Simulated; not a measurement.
# CaH2S2 (model structure): convergence and level of theory in optics

How far do the settings move the optical read-outs of CaH2S2 (model structure)? The structure is a model built here, which may or may not match a known phase.

Program: an electronic-structure code. Level of theory: DFT, PBE, plane-wave PAW, default files, scalar-relativistic, independent-particle optical response without local fields. Results are calculated unless marked as measured.

Report form: the programs' logs are mostly left out.

### Step 1. Set-up

The cell holds 5 atoms: 1 Ca, 2 S and 2 H. Cell: a = 4.270 Å, b = 4.270 Å, c = 33.814 Å, α = 90.0°, β = 90.0°, γ = 120.0°. All O replaced by S in a single layer of CaH2O2. Vacuum lies along c. The height across the vacuum is the one that the program set for its solve, not the one typed.

### Step 2. Relaxation

The structure was built or cut out here, so it is relaxed before any spectrum is computed.

This step: DFT, PBE, plane-wave PAW, default files, scalar-relativistic, relaxation.

File input.yaml:

```yaml
crystal:
  lattice:
    - [4.26994, 0.0, 0.0]
    - [-2.13497, 3.69787651, 0.0]
    - [0.0, 0.0, 20.208727]
  atoms:
    - { symbol: Ca, position: [0.66666667, 0.33333333, 0.5] }
    - { symbol: S, position: [0.0, 0.0, 0.56768318] }
    - { symbol: S, position: [0.33333333, 0.66666667, 0.43231682] }
    - { symbol: H, position: [0.0, 0.0, 0.62388825] }
    - { symbol: H, position: [0.33333333, 0.66666667, 0.37611175] }
  periodic: [true, true, false]
kpoints:
  mp_grid: { grid: [7, 7, 1] }
scf:
  occupations: { method: fermi_dirac, width: 0.05 }
hamiltonian:
  xc: pbe
  pseudopotentials: { kind: paw }
output:
  forces: true
  stress: true
relax:
  f_tol: 0.02
  max_steps: 50
  cell: {}
```

Started as:

```console
$ dft run input.yaml --threads 4 --pin off --max-ram 8192MiB --backend cpu --events-out ev --progress --plain --runs-dir out
```

It took 15 s on 4 threads of Intel Xeon Platinum 8488C (Sapphire Rapids), shared host; peak memory 0.8 GiB; 49 s of CPU time.

With the open boundary the program solves in a cell lengthened to 33.8 Å along the normal; volumes below are of that cell.

Step by step:

| step | energy less that of the first step (eV) | largest force component (eV/Å) | volume (Å³) |
| --- | --- | --- | --- |
| 1 | 0.0000 | 9.5567 | 533.92 |
| 2 | -1.3560 | 3.6564 | 546.45 |
| 3 | -1.6014 | 1.0996 | 563.01 |
| 4 | -1.7098 | 0.1706 | 563.74 |
| 5 | -1.7113 | 0.0265 | 566.29 |
| 6 | -1.7114 | 0.0230 | 568.31 |
| 7 | -1.7114 | 0.0214 | 569.40 |
| 8 | -1.7114 | 0.0060 | 570.09 |
| 9* | -1.7138 | 0.0076 | 570.09 |

Relaxation steps marked * repeat the geometry before them on a plane-wave basis chosen anew for their cell, so energy and pressure can jump there.

The run keeps the 12 symmetry operations that it works with, so distortions that break them were not tested.

| cell as run | before | after | change |
| --- | --- | --- | --- |
| a (Å) | 4.270 | 4.412 | +3.3 % |
| b (Å) | 4.270 | 4.412 | +3.3 % |

The atoms that moved most (Å, along periodic axes as changes of fractional coordinates times the final cell, across vacuum about the mean position):

| atom | dx | dy | dz | length |
| --- | --- | --- | --- | --- |
| H5 | 0.000 | 0.000 | -0.157 | 0.157 |
| H4 | 0.000 | 0.000 | 0.157 | 0.157 |
| S2 | 0.000 | 0.000 | -0.056 | 0.056 |
| S3 | 0.000 | 0.000 | 0.056 | 0.056 |

Final coordinates:

```xyz
5
Lattice="4.4122 0.0000 0.0000 -2.2061 3.8211 0.0000 0.0000 0.0000 33.8145" Properties=species:S:1:pos:R:3
Ca    2.2061    1.2737   10.1044
S     0.0000    0.0000   11.4157
S     0.0000    2.5474    8.7930
H     0.0000    0.0000   12.7653
H     0.0000    2.5474    7.4434
```

The relaxation ends with a largest force component of 0.0076 eV/Å.

### Step 3. Spectrum

The spectrum is a sum over vertical transitions between filled and empty bands at the fixed density, so many empty bands are needed.

This step: DFT, PBE, plane-wave PAW, default files, scalar-relativistic, independent-particle optical response without local fields.

File input.yaml:

```yaml
crystal:
  lattice:
    - [4.4121855135, 0.0, 0.0]
    - [-2.2060927567, 3.8210647409, 0.0]
    - [0.0, 0.0, 20.32]
  atoms:
    - { symbol: Ca, position: [0.6666666667, 0.3333333333, 0.5] }
    - { symbol: S, position: [0.0, 0.0, 0.5645356852] }
    - { symbol: S, position: [0.3333333333, 0.6666666667, 0.4354643148] }
    - { symbol: H, position: [0.0, 0.0, 0.6309532727] }
    - { symbol: H, position: [0.3333333333, 0.6666666667, 0.3690467273] }
kpoints:
  mp_grid: { grid: [7, 7, 1] }
scf:
  occupations: { method: fixed }
hamiltonian:
  xc: pbe
  pseudopotentials: { kind: paw }
output:
  optics:
    e_range: [0, 12]
    de: 0.05
    sigma: 0.15
    nscf_kmesh: { grid: [12, 12, 1] }
    bands: { spectra_wanted_up_to: 12 }
```

Elapsed: 21 s, on 4 threads; peak memory 1.4 GiB; 77 s of CPU time.

Read-outs, printed or worked out from the files:

| Quantity | Value |
| --- | --- |
| static polarisability along x | 1.291 Å |
| onset (0.5 % absorbance, or the direct gap if higher) | 3.851 eV |
| strongest absorbance peak | 6.993 eV |
| peak absorbance | 11.66 % |
| least direct gap on the mesh | 3.849 eV |
| bands summed | 57 |
| spectra valid up to | 15.66 eV |
| program's estimate of the k-sum error in Im epsilon | 0.04 % |
| electrons in the f-sum | 17.64 |

The absorbance of the free sheet, E ∥ x or y has structure finer than the step of the table below, so its rows give means over 0.25 eV, whole bins alone (the curve runs from 0 to 12 eV). Peaks (eV: height): 5.750: 8.80, 7.000: 11.7, 7.550: 9.87, 9.450: 8.79.

Absorbance of the free sheet, E ∥ x or y against photon energy; means over each step:

| photon energy (eV) | absorbance of the free sheet, E ∥ x or y (%) |
| --- | --- |
| 3.25 | 0 |
| 3.50 | 0.00346 |
| 3.75 | 0.227 |
| 4.00 | 0.777 |
| 4.25 | 1.14 |
| 4.50 | 4.54 |
| 4.75 | 5.91 |
| 5.00 | 6.28 |
| 5.25 | 6.29 |
| 5.50 | 6.65 |
| 5.75 | 8.22 |
| 6.00 | 5.46 |
| 6.25 | 5.37 |
| 6.50 | 6.66 |
| 6.75 | 9.97 |
| 7.00 | 11.2 |
| 7.25 | 8.63 |
| 7.50 | 9.22 |
| 7.75 | 8.59 |
| 8.00 | 7.65 |
| 8.25 | 8.26 |
| 8.50 | 6.24 |
| 8.75 | 3.89 |
| 9.00 | 5.98 |
| 9.25 | 8.43 |
| 9.50 | 8.52 |
| 9.75 | 6.81 |
| 10.00 | 6.39 |
| 10.25 | 7.20 |
| 10.50 | 6.18 |
| 10.75 | 5.64 |
| 11.00 | 5.87 |
| 11.25 | 5.77 |
| 11.50 | 4.94 |
| 11.75 | 5.49 |

### Step 4. Spin-orbit coupling

Does spin-orbit coupling matter here? It needs spinor wave functions, so it costs several times more.

This step: DFT, PBE, plane-wave PAW, default files, with spin-orbit coupling, independent-particle optical response without local fields.

Changes to input.yaml since step 3:

```diff
@@ -17,3 +17,6 @@
   xc: pbe
-  pseudopotentials: { kind: paw }
+  pseudopotentials: { kind: paw_fr }
+magnetization:
+  noncollinear: true
+  spin_orbit: true
 output:
```

The job ended after 2.5 min (4 threads; peak memory 2.4 GiB; 9.1 min of CPU time).

Numbers from this step:

| Quantity | Value |
| --- | --- |
| onset (0.5 % absorbance, or the direct gap if higher) | 3.852 eV |
| least direct gap on the mesh | 3.819 eV |
| bands summed | 113 |
| spectra valid up to | 15.63 eV |
| electrons in the f-sum | 17.62 |

The absorbance of the free sheet has structure finer than the step of the table below, so its rows give means over 0.5 eV, whole bins alone (the curve runs from 0 to 12 eV). Peaks (eV: height): base run 5.75: 8.80, 7.00: 11.7, 7.55: 9.87, 9.45: 8.79; spin-orbit coupling 5.75: 8.76, 7.00: 11.7, 7.55: 9.82, 9.45: 8.77.

The runs together. The absorbance of the free sheet by photon energy; means over each step:

| photon energy (eV) | base run (%) | spin-orbit coupling (%) |
| --- | --- | --- |
| 3.0 | 0 | 0 |
| 3.5 | 0.0209 | 0.0230 |
| 4.0 | 0.682 | 0.680 |
| 4.5 | 4.08 | 4.09 |
| 5.0 | 6.24 | 6.23 |
| 5.5 | 7.01 | 7.01 |
| 6.0 | 6.00 | 6.00 |
| 6.5 | 7.08 | 7.08 |
| 7.0 | 10.5 | 10.5 |
| 7.5 | 8.89 | 8.88 |
| 8.0 | 7.92 | 7.93 |
| 8.5 | 6.18 | 6.18 |
| 9.0 | 6.00 | 6.01 |
| 9.5 | 8.23 | 8.23 |
| 10.0 | 6.55 | 6.54 |
| 10.5 | 6.35 | 6.36 |
| 11.0 | 5.84 | 5.84 |
| 11.5 | 5.12 | 5.12 |

The static polarisability stays at 1.29 Å, the least direct gap goes from 3.85 to 3.82 eV, the onset stays at 3.85 eV and the strongest peak stays at 6.99 eV, at 7.2 times the base run's time.

### Step 5. Biaxial strain, x +2.0 %, y +2.0 %

How does the response follow a deformation of the cell?

This step: DFT, PBE, plane-wave PAW, default files, scalar-relativistic, independent-particle optical response without local fields.

Changes to input.yaml since step 4:

```diff
@@ -2,4 +2,4 @@
   lattice:
-    - [4.4121855135, 0.0, 0.0]
-    - [-2.2060927567, 3.8210647409, 0.0]
+    - [4.5004292237, 0.0, 0.0]
+    - [-2.2502146119, 3.8974860357, 0.0]
     - [0.0, 0.0, 20.32]
@@ -17,6 +17,3 @@
   xc: pbe
-  pseudopotentials: { kind: paw_fr }
-magnetization:
-  noncollinear: true
-  spin_orbit: true
+  pseudopotentials: { kind: paw }
 output:
@@ -26,3 +23,3 @@
     sigma: 0.15
-    nscf_kmesh: { grid: [12, 12, 1] }
+    nscf_kmesh: { grid: [9, 9, 1] }
     bands: { spectra_wanted_up_to: 12 }
```

The job ended after 16 s (4 threads; peak memory 1.3 GiB; 57 s of CPU time).

This step gave:

```
static polarisability along x                         : 1.264 Å
onset (0.5 % absorbance, or the direct gap if higher) : 3.864 eV
strongest absorbance peak                             : 6.801 eV
peak absorbance                                       : 11.37 %
least direct gap on the mesh                          : 3.864 eV
bands summed                                          : 58
spectra valid up to                                   : 15.35 eV
program's estimate of the k-sum error in Im epsilon   : 0.09 %
electrons in the f-sum                                : 17.63
```

The atoms keep their fractional positions in the strained cell; they aren't relaxed.

The absorbance of the free sheet has structure finer than the step of the table below, so its rows give means over 0.25 eV, whole bins alone (the curve runs from 0 to 12 eV). Peaks (eV: height): base run 5.750: 8.80, 7.000: 11.7, 7.550: 9.87, 9.450: 8.79; biaxial strain, x +2.0 %, y +2.0 % 5.650: 8.72, 6.800: 11.4, 7.400: 10.4, 8.100: 8.24, 9.000: 9.08, 10.050: 7.03, 11.650: 6.11.

The runs together. Table of absorbance of the free sheet by photon energy; means over each step:

| photon energy (eV) | base run (%) | biaxial strain, x +2.0 %, y +2.0 % (%) |
| --- | --- | --- |
| 3.25 | 0 | 0 |
| 3.50 | 0.00346 | 0.00294 |
| 3.75 | 0.227 | 0.246 |
| 4.00 | 0.777 | 1.01 |
| 4.25 | 1.14 | 1.43 |
| 4.50 | 4.54 | 4.35 |
| 4.75 | 5.91 | 5.62 |
| 5.00 | 6.28 | 6.49 |
| 5.25 | 6.29 | 6.44 |
| 5.50 | 6.65 | 7.53 |
| 5.75 | 8.22 | 7.43 |
| 6.00 | 5.46 | 5.24 |
| 6.25 | 5.37 | 5.70 |
| 6.50 | 6.66 | 8.61 |
| 6.75 | 9.97 | 11.0 |
| 7.00 | 11.2 | 8.99 |
| 7.25 | 8.63 | 8.58 |
| 7.50 | 9.22 | 9.47 |
| 7.75 | 8.59 | 5.59 |
| 8.00 | 7.65 | 7.09 |
| 8.25 | 8.26 | 7.06 |
| 8.50 | 6.24 | 4.19 |
| 8.75 | 3.89 | 5.36 |
| 9.00 | 5.98 | 8.66 |
| 9.25 | 8.43 | 7.43 |
| 9.50 | 8.52 | 6.17 |
| 9.75 | 6.81 | 5.87 |
| 10.00 | 6.39 | 6.71 |
| 10.25 | 7.20 | 5.93 |
| 10.50 | 6.18 | 5.39 |
| 10.75 | 5.64 | 5.61 |
| 11.00 | 5.87 | 5.67 |
| 11.25 | 5.77 | 4.85 |
| 11.50 | 4.94 | 5.36 |
| 11.75 | 5.49 | 5.84 |

The static polarisability goes from 1.29 to 1.26 Å, the least direct gap goes from 3.85 to 3.86 eV, the onset goes from 3.85 to 3.86 eV and the strongest peak goes from 6.99 to 6.80 eV, in 77 % of the base run's time.

### Step 6. A changed input

In this try the input is made faulty on purpose, to show what that does.

Changes to input.yaml since step 5:

```diff
@@ -2,4 +2,4 @@
   lattice:
-    - [4.5004292237, 0.0, 0.0]
-    - [-2.2502146119, 3.8974860357, 0.0]
+    - [4.4121855135, 0.0, 0.0]
+    - [-2.2060927567, 3.8210647409, 0.0]
     - [0.0, 0.0, 20.32]
@@ -15,2 +15,3 @@
   occupations: { method: fixed }
+  max_iter: 60
 hamiltonian:
@@ -21,5 +22,5 @@
     e_range: [0, 12]
-    de: 0.05
-    sigma: 0.15
-    nscf_kmesh: { grid: [9, 9, 1] }
+    de: 0.5
+    sigma: 0.05
+    nscf_kmesh: { grid: [12, 12, 1] }
     bands: { spectra_wanted_up_to: 12 }
```

Wall time 18 s (4 threads); peak memory 1.3 GiB; 67 s of CPU time.

The run finished. A setting was moved off its sound value on purpose, so it serves as a test and not as the result.

The fault put into the input: rows far coarser than the lines (output.optics.de = 0.5 and output.optics.sigma = 0.05).

The base run's input doesn't have this fault.

### Step 7. Functional r2SCAN

Against step 3, at the same geometry, the functional and the cutoff change.

One rung up from the GGA: a meta-GGA.

This step: DFT, r2SCAN, plane-wave PAW, default files, scalar-relativistic, independent-particle optical response without local fields.

Changes to input.yaml since step 6:

```diff
@@ -15,5 +15,4 @@
   occupations: { method: fixed }
-  max_iter: 60
 hamiltonian:
-  xc: pbe
+  xc: r2scan
   pseudopotentials: { kind: paw }
@@ -22,4 +21,4 @@
     e_range: [0, 12]
-    de: 0.5
-    sigma: 0.05
+    de: 0.05
+    sigma: 0.15
     nscf_kmesh: { grid: [12, 12, 1] }
```

Total energies of two functionals don't compare. The cutoff isn't typed and follows the default for these files.

Wall time 43 s (4 threads); peak memory 1.6 GiB.

Numbers from this step:

* static polarisability along x: 1.143 Å
* onset (0.5 % absorbance, or the direct gap if higher): 4.617 eV
* strongest absorbance peak: 7.628 eV
* peak absorbance: 12.02 %
* least direct gap on the mesh: 4.572 eV
* bands summed: 55
* spectra valid up to: 16.11 eV
* program's estimate of the k-sum error in Im epsilon: 0.05 %
* electrons in the f-sum: 18.42

The absorbance of the free sheet has structure finer than the step of the table below, so its rows give means over 0.25 eV, whole bins alone (the curve runs from 0 to 12 eV). Peaks (eV: height): base run 5.750: 8.80, 7.000: 11.7, 7.550: 9.87, 9.450: 8.79; functional r2SCAN 6.050: 7.54, 7.650: 12.0, 8.200: 9.71, 10.150: 8.91.

The runs together. Absorbance of the free sheet against photon energy; means over each step:

| photon energy (eV) | base run (%) | functional r2SCAN (%) |
| --- | --- | --- |
| 3.25 | 0 | 0 |
| 3.50 | 0.00346 | 0 |
| 3.75 | 0.227 | 0 |
| 4.00 | 0.777 | 0 |
| 4.25 | 1.14 | 0.00545 |
| 4.50 | 4.54 | 0.231 |
| 4.75 | 5.91 | 1.06 |
| 5.00 | 6.28 | 4.53 |
| 5.25 | 6.29 | 5.94 |
| 5.50 | 6.65 | 6.21 |
| 5.75 | 8.22 | 6.67 |
| 6.00 | 5.46 | 7.36 |
| 6.25 | 5.37 | 7.33 |
| 6.50 | 6.66 | 6.33 |
| 6.75 | 9.97 | 5.07 |
| 7.00 | 11.2 | 5.92 |
| 7.25 | 8.63 | 8.18 |
| 7.50 | 9.22 | 11.1 |
| 7.75 | 8.59 | 10.4 |
| 8.00 | 7.65 | 8.29 |
| 8.25 | 8.26 | 9.12 |
| 8.50 | 6.24 | 8.40 |
| 8.75 | 3.89 | 8.31 |
| 9.00 | 5.98 | 7.93 |
| 9.25 | 8.43 | 5.29 |
| 9.50 | 8.52 | 4.03 |
| 9.75 | 6.81 | 6.76 |
| 10.00 | 6.39 | 8.56 |
| 10.25 | 7.20 | 8.51 |
| 10.50 | 6.18 | 7.70 |
| 10.75 | 5.64 | 6.77 |
| 11.00 | 5.87 | 7.26 |
| 11.25 | 5.77 | 6.49 |
| 11.50 | 4.94 | 5.41 |
| 11.75 | 5.49 | 5.59 |

The static polarisability goes from 1.29 to 1.14 Å, the least direct gap goes from 3.85 to 4.57 eV, the onset goes from 3.85 to 4.62 eV and the strongest peak goes from 6.99 to 7.63 eV, at 2.1 times the base run's time.

### Step 8. Functional LDA

Another local or semilocal functional on the same cell shows how much of the result is the choice of functional.

This step: DFT, LDA, plane-wave PAW, default files, scalar-relativistic, independent-particle optical response without local fields.

Changes to input.yaml since step 7:

```diff
@@ -16,3 +16,3 @@
 hamiltonian:
-  xc: r2scan
+  xc: lda
   pseudopotentials: { kind: paw }
```

It took 17 s on 4 threads; peak memory 1.4 GiB; 65 s of CPU time.

This step gave:

* static polarisability along x: 1.390 Å
* onset (0.5 % absorbance, or the direct gap if higher): 3.750 eV
* strongest absorbance peak: 6.894 eV
* peak absorbance: 11.32 %
* least direct gap on the mesh: 3.750 eV
* bands summed: 57
* spectra valid up to: 15.77 eV
* program's estimate of the k-sum error in Im epsilon: 0.04 %
* electrons in the f-sum: 17.66

The absorbance of the free sheet has structure finer than the step of the table below, so its rows give means over 0.25 eV, whole bins alone (the curve runs from 0 to 12 eV). Peaks (eV: height): base run 5.750: 8.80, 7.000: 11.7, 7.550: 9.87, 9.450: 8.79; functional LDA 5.550: 8.63, 6.900: 11.3, 7.500: 10.2, 9.200: 9.71, 10.050: 7.67, 11.000: 6.54, 11.750: 6.58.

The runs together. Table of absorbance of the free sheet by photon energy; means over each step:

| photon energy (eV) | base run (%) | functional LDA (%) |
| --- | --- | --- |
| 3.25 | 0 | 5.0e-5 |
| 3.50 | 0.00346 | 0.0391 |
| 3.75 | 0.227 | 0.676 |
| 4.00 | 0.777 | 1.33 |
| 4.25 | 1.14 | 4.13 |
| 4.50 | 4.54 | 6.16 |
| 4.75 | 5.91 | 6.28 |
| 5.00 | 6.28 | 6.50 |
| 5.25 | 6.29 | 6.64 |
| 5.50 | 6.65 | 8.20 |
| 5.75 | 8.22 | 7.13 |
| 6.00 | 5.46 | 5.69 |
| 6.25 | 5.37 | 6.01 |
| 6.50 | 6.66 | 8.24 |
| 6.75 | 9.97 | 10.4 |
| 7.00 | 11.2 | 10.0 |
| 7.25 | 8.63 | 8.13 |
| 7.50 | 9.22 | 9.71 |
| 7.75 | 8.59 | 8.65 |
| 8.00 | 7.65 | 8.05 |
| 8.25 | 8.26 | 7.72 |
| 8.50 | 6.24 | 5.02 |
| 8.75 | 3.89 | 4.06 |
| 9.00 | 5.98 | 7.71 |
| 9.25 | 8.43 | 9.25 |
| 9.50 | 8.52 | 7.02 |
| 9.75 | 6.81 | 5.63 |
| 10.00 | 6.39 | 7.24 |
| 10.25 | 7.20 | 6.30 |
| 10.50 | 6.18 | 5.25 |
| 10.75 | 5.64 | 5.34 |
| 11.00 | 5.87 | 6.22 |
| 11.25 | 5.77 | 4.93 |
| 11.50 | 4.94 | 4.90 |
| 11.75 | 5.49 | 6.24 |

The static polarisability goes from 1.29 to 1.39 Å, the least direct gap goes from 3.85 to 3.75 eV, the onset goes from 3.85 to 3.75 eV and the strongest peak goes from 6.99 to 6.89 eV, at about the same cost.

### Step 9. Cost and result

Missteps, static runs and runs along another axis are left out of this table.

Times are for 4 threads of Intel Xeon Platinum 8488C (Sapphire Rapids), shared host. The series side by side:

| no. | run | static polarisability along x (Å) | onset (0.5 % absorbance, or the direct gap if higher) (eV) | least direct gap on the mesh (eV) | strongest absorbance peak (eV) | time | memory (GiB) |
| --- | --- | --- | --- | --- | --- | --- | --- |
| 1 | spectrum | 1.291 | 3.851 | 3.849 | 6.993 | 21 s | 1.4 |
| 2 | spin-orbit coupling | 1.291 | 3.852 | 3.819 | 6.993 | 2.5 min | 2.4 |
| 3 | biaxial strain, x +2.0 %, y +2.0 % | 1.264 | 3.864 | 3.864 | 6.801 | 16 s | 1.3 |
| 4 | functional r2SCAN | 1.143 | 4.617 | 4.572 | 7.628 | 43 s | 1.6 |
| 5 | functional LDA | 1.390 | 3.750 | 3.750 | 6.894 | 17 s | 1.4 |

### Step 10. Results

- static polarisability along x: 1.29 Å
- onset (0.5 % absorbance, or the direct gap if higher): 3.85 eV
- strongest absorbance peak: 6.99 eV
- peak absorbance: 11.7 %

**Reading.** The static polarisability, missteps apart, moves most in “functional r2SCAN” (-11 %), “functional LDA” (+8 %) and “biaxial strain, x +2.0 %, y +2.0 %” (-2 %). It changes by under 1 % in “spin-orbit coupling”. In the base run the highest peak of the absorbance is 11.7 % of normally incident light, at 6.99 eV (E ∥ x, up to 12 eV). Across the runs of step 9 the static polarisability along x runs from 1.14 Å (functional r2SCAN) to 1.39 Å (functional LDA), while the wall time spans a factor of 9.5. Excitons and phonon-assisted transitions are missing, and so are local fields; PBE gaps are as a rule too small, which pulls the onset down and the polarisability up. In the base run ε includes the program's bounded estimate of what the bands above those summed add. In the base run the cell is 20.3 Å high, and the in-plane polarisability is (ε − 1) times that height over 4π; a run in another cell uses its own height.

[Logs are printed without paths, hosts, clocks, repeated set-up lines and the standing remarks that a program may print on its own settings, such as how far it seeks lower states.]

[Hosts, paths, dates, database ids (printed as entryN), source tags and the programs' standing remarks are cut or masked in the printed files.]
